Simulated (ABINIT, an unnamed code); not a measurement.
# SrCl2 (Fm-3m): G0W0 on several meshes in ABINIT, part 2 of 2

Aim: the GW shift of SrCl2 (Fm-3m) against the k mesh.

ABINIT 10.8.3.22 (patched build); PBE and many-body steps on it, plane waves. Known limits of the many-body steps: not at the basis limit; no spin-orbit coupling; coarse k mesh.

So far. Step 4 (2×2×2): The gap on the mesh goes from 5.34 eV to 7.26 eV, a correction of +1.92 eV. Step 5 (Empty states on the mesh, 4×4×4 mesh, 74 bands): On this mesh the gap is 5.343 eV.

## (6) Screening, 4×4×4 mesh, 68 bands, screening to 114.3 eV

This step: RPA screening on PBE, plane waves, norm-conserving pseudopotentials.

Input file run.abi:

```
acell 3*1.0 Angstrom
rprim 
  -0.000000000000 3.488350000000 3.488350000000
  3.488350000000 0.000000000000 3.488350000000
  3.488350000000 3.488350000000 -0.000000000000
ntypat 2
znucl 38 17
natom 3
typat 1 2 2
xred 
  0.000000000000 0.000000000000 0.000000000000
  0.250000000000 0.250000000000 0.250000000000
  0.750000000000 0.750000000000 0.750000000000
pp_dirpath "pseudos"
pseudos "Sr.upf, Cl.upf"
ecut 28
ngkpt 4 4 4
nshiftk 1
shiftk 0 0 0
kptopt 1
chksymbreak 0
istwfk *1
occopt 1
irdwfk 1
optdriver 3
nband 68
ecuteps 4.2
inclvkb 2
awtr 1
symchi 1
indata_prefix "in"
outdata_prefix "out"
tmpdata_prefix "tmp"
```

Run with:

```bash
$ abinit run.abi > log
```

Numbers of over 12 decimals in the logs are rounded to 6 here.

What it wrote:

```text
.Version 10.8.3.22 of ABINIT. v10.8.2 released Aug 2026.

 Symmetries : space group Fm -3 m (#225); Bravais cF (face-center cubic)
[... echo of the input left out ...]
== DATASET  1 ==================================================================
-   mpi_nproc: 1, omp_nthreads: -1 (-1 if OMP is not activated)

--- !DatasetInfo
iteration_state: {dtset: 1, }
dimensions: {natom: 3, nkpt: 8, mband: 68, nsppol: 1, nspinor: 1, nspden: 1, mpw: 4088, }
cutoff_energies: {ecut:  28.0, pawecutdg:  -1.0, }
electrons: {nelect:   2.40000000E+01, charge:   0.00000000E+00, occopt:   1.00000000E+00, tsmear:   1.00000000E-02, }

 SCREENING: Calculation of the susceptibility and dielectric matrices

 Based on a program developped by R.W. Godby, V. Olevano, G. Onida, and L. Reining.
 Incorporated in ABINIT by V. Olevano, G.-M. Rignanese, and M. Torrent.
.Using double precision arithmetic ; gwpc =  8

[... cell and pseudopotentials left out ...]
--------------------------------------------------------------------------------

 ==== K-mesh for the wavefunctions ====
 Number of points in the irreducible wedge :     8
[... list of points left out ...]
 Together with 48 symmetry operations and time-reversal symmetry
 yields    64 points in the full Brillouin Zone.

 ==== Q-mesh for the screening function ====
 Number of points in the irreducible wedge :     8
[... list of points left out ...]
 Together with 48 symmetry operations and time-reversal symmetry
 yields    64 points in the full Brillouin Zone.

 setmesh: FFT mesh size selected  =    32x   32x   32
          total number of points  =        32768

 vcoul_init : cutoff-mode = AUXILIARY_FUNCTION
 q-points for optical limit:   1
     1)      0.000010    0.000020    0.000030

- screening: taking advantage of time-reversal symmetry
- Maximum band index for partially occupied states nbvw = 12
- Remaining bands to be divided among processors   nbcw = 56
- Number of bands treated by each node ~56

 Number of electrons calculated from density =   24.0000; Expected =   24.0000
 average of density, n =  0.041891
 r_s =    1.7862
 omega_plasma =   19.7432 [eV]

 calculating chi0 at frequencies [eV] :
  1    0.000000E+00    0.000000E+00
  2    0.000000E+00    1.974321E+01

--------------------------------------------------------------------------------
  q-point number  1        q = ( 0.000000, 0.000000, 0.000000) [r.l.u.]
--------------------------------------------------------------------------------
[... chi0 elements left out ...]
 For q-point:  0.000010 0.000020 0.000030
  dielectric constant =   2.7225
  dielectric constant without local fields =   3.2207

  Average fulfillment of the sum rule on Im[epsilon] for q-point    1 :     60.54  [%]
[... wings left out ...]
  q-point number  2        q = ( 0.250000, 0.000000, 0.000000) [r.l.u.]
--------------------------------------------------------------------------------
[... chi0 elements left out ...]
  Average fulfillment of the sum rule on Im[epsilon] for q-point    2 :     75.35  [%]

 [... 6 further q-points ...]
```

Numbers from this step:

```yaml
eps_infinity_with_local_fields_on_this_mesh_along_the_program_s_q_direction: 2.723
the_same_without_local_fields: 3.221
plasma_frequency: 19.74 eV
plane_waves_in_the_screening_matrix: 259
```

## (7) 4×4×4

This step: G0W0 on PBE, plane waves, norm-conserving pseudopotentials.

run.abi: that of step 6 with these lines changed.

```diff
@@ -24,8 +24,17 @@
 irdwfk 1
-optdriver 3
+optdriver 4
 nband 68
+gwcalctyp 0
+ecutsigx 28
+symsigma 1
+nkptgw 2
+kptgw 
+  0.5000000000 0.5000000000 0.0000000000
+  0.0000000000 0.0000000000 0.0000000000
+bdgw 
+  10 14
+  10 15
 ecuteps 4.2
-inclvkb 2
-awtr 1
-symchi 1
+irdscr 1
+ppmodel 1
 indata_prefix "in"
```

Run with:

```bash
$ abinit run.abi > log
```

What it wrote:

```text
.Version 10.8.3.22 of ABINIT. v10.8.2 released Aug 2026.

 Symmetries : space group Fm -3 m (#225); Bravais cF (face-center cubic)
[... echo of the input left out ...]
== DATASET  1 ==================================================================
-   mpi_nproc: 1, omp_nthreads: -1 (-1 if OMP is not activated)

--- !DatasetInfo
iteration_state: {dtset: 1, }
dimensions: {natom: 3, nkpt: 8, mband: 68, nsppol: 1, nspinor: 1, nspden: 1, mpw: 4088, }
cutoff_energies: {ecut:  28.0, pawecutdg:  -1.0, }
electrons: {nelect:   2.40000000E+01, charge:   0.00000000E+00, occopt:   1.00000000E+00, tsmear:   1.00000000E-02, }

 SIGMA: Calculation of the GW corrections

 Based on a program developped by R.W. Godby, V. Olevano, G. Onida, and L. Reining.
 Incorporated in ABINIT by V. Olevano, G.-M. Rignanese, and M. Torrent.
.Using double precision arithmetic ; gwpc =  8

[... cell and pseudopotentials left out ...]
--------------------------------------------------------------------------------

 ==== K-mesh for the wavefunctions ====
 Number of points in the irreducible wedge :     8
[... list of points left out ...]
 Together with 48 symmetry operations and time-reversal symmetry
 yields    64 points in the full Brillouin Zone.

 ==== Q-mesh for screening function ====
 Number of points in the irreducible wedge :     8
[... list of points left out ...]
 Together with 48 symmetry operations and time-reversal symmetry
 yields    64 points in the full Brillouin Zone.

 vcoul_init : cutoff-mode = AUXILIARY_FUNCTION
 q-points for optical limit:   1
     1)      0.000010    0.000020    0.000030
 setmesh: FFT mesh size selected  =    45x   45x   45
          total number of points  =        91125

 Number of electrons calculated from density =   24.0000; Expected =   24.0000
[...]
number of omega for Sigma on real axis              0
 max omega for Sigma on real axis  [eV]           0.00
 zcut for avoiding poles [eV]                     0.10

 EPSILON^-1 parameters (SCR file):
 dimension of the eps^-1 matrix on file            259
 dimension of the eps^-1 matrix used               259
 number of plane-waves for wavefunctions          4015
 number of bands                                    68
 number of q-points in IBZ                           8
 number of frequencies                               2
 number of real frequencies                          1
 number of imag frequencies                          1

 matrix elements of self-energy operator (all in [eV])

 Perturbative Calculation

--- !SelfEnergy_ee
iteration_state: {dtset: 1, }
kpoint     : [   0.500,    0.500,    0.000, ]
spin       : 1
KS_gap     :    5.512
QP_gap     :    8.033
Delta_QP_KS:    2.521
data: !SigmaeeData |
     Band     E0 <VxcDFT>   SigX SigC(E0)      Z dSigC/dE  Sig(E)    E-E0       E
       10   1.271 -14.387 -18.676   2.604   0.808  -0.238 -15.747  -1.360  -0.089
       11   1.271 -14.387 -18.676   2.604   0.808  -0.238 -15.747  -1.360  -0.089
       12   1.668 -14.801 -19.029   2.596   0.808  -0.238 -16.119  -1.318   0.350
[...]
--- !SelfEnergy_ee
iteration_state: {dtset: 1, }
kpoint     : [   0.000,    0.000,    0.000, ]
spin       : 1
KS_gap     :    5.677
QP_gap     :    7.832
Delta_QP_KS:    2.155
data: !SigmaeeData |
     Band     E0 <VxcDFT>   SigX SigC(E0)      Z dSigC/dE  Sig(E)    E-E0       E
[...]
14   7.776  -9.737  -4.790  -3.037   0.857  -0.167  -8.100   1.637   9.412
       15   7.776  -9.737  -4.790  -3.037   0.857  -0.167  -8.100   1.637   9.412

== END DATASET(S) ==============================================================
================================================================================

 -outvars: echo values of variables after computation  --------
           etotal      0.0000000000E+00
            nband          68
             nkpt           8
          spgroup         225
 [... the other variables as echoed above ...]

 Calculation completed.
```

This step gave:

```
G0W0 gap on the points computed              : 7.436 eV
starting gap on the mesh                     : 5.343 eV
k of the valence top                         : 0.5, 0.5, 0
k of the conduction bottom                   : 0, 0, 0
Z at the valence top                         : 0.808
Z at the conduction bottom                   : 0.862
least direct G0W0 gap on the computed points : 7.833 eV
```

Against G0W0 in ABINIT (2×2×2 mesh, 68 bands, screening to 114.3 eV, Godby-Needs plasmon pole), the gap moves by +0.175 eV.

## (8) The runs together

| run | mesh | bands | screening cutoff (eV) | DFT gap (eV) | gap on the mesh (eV) | direct (eV) | ε∞ used |
| --- | --- | --- | --- | --- | --- | --- | --- |
| 2×2×2 | 2×2×2 | 68 | 114.3 | 5.343 | 7.261 | 7.663 | 2.86 |
| 4×4×4 | 4×4×4 | 68 | 114.3 | 5.343 | 7.436 | 7.833 | 2.72 |

## (9) Results

| Quantity | Value |
| --- | --- |
| 2×2×2 | 7.261 eV |
| 4×4×4 | 7.436 eV |
| known limits | not at the basis limit; no spin-orbit coupling; coarse k mesh |

4×4×4: +0.175 eV against 2×2×2. Bands and cutoff are finite, so the gap is not at the basis limit. The miss can reach some tenths of an eV and take either sign; the mesh is an error of its own. In the G0W0 runs levels were corrected at 2 k points alone, so a gap called «on the mesh» is the least over those, and an edge elsewhere would be missed. The 2×2×2 mesh is coarse for this cell, which bears on the long-range parts of exchange and screening. The many-body steps are scalar-relativistic: spin-orbit coupling is not in them.

[Paths, hosts, dates, memory and timing lines, banners, echoed tables and standing remarks are left out of the program output.]

[Logs are printed without paths, hosts, clocks, repeated set-up lines and the standing remarks that a program may print on its own settings, such as how far it seeks lower states.]

[Runs of the session that timed out or met a known fault of the program may be left out.]

[Hosts, paths, dates, database ids (printed as entryN), source tags and the programs' standing remarks are cut or masked in the printed files.]

[G0W0 gaps are taken among the corrected bands and points alone; a level outside them can change the order at an edge.]

[Where the unnamed code stands beside ABINIT at settings called matched, ABINIT's density can come from a denser mesh and the files from another edition; pairs whose starting gaps differed by over 0.03 eV were left out, so agreement reads better than it is.]
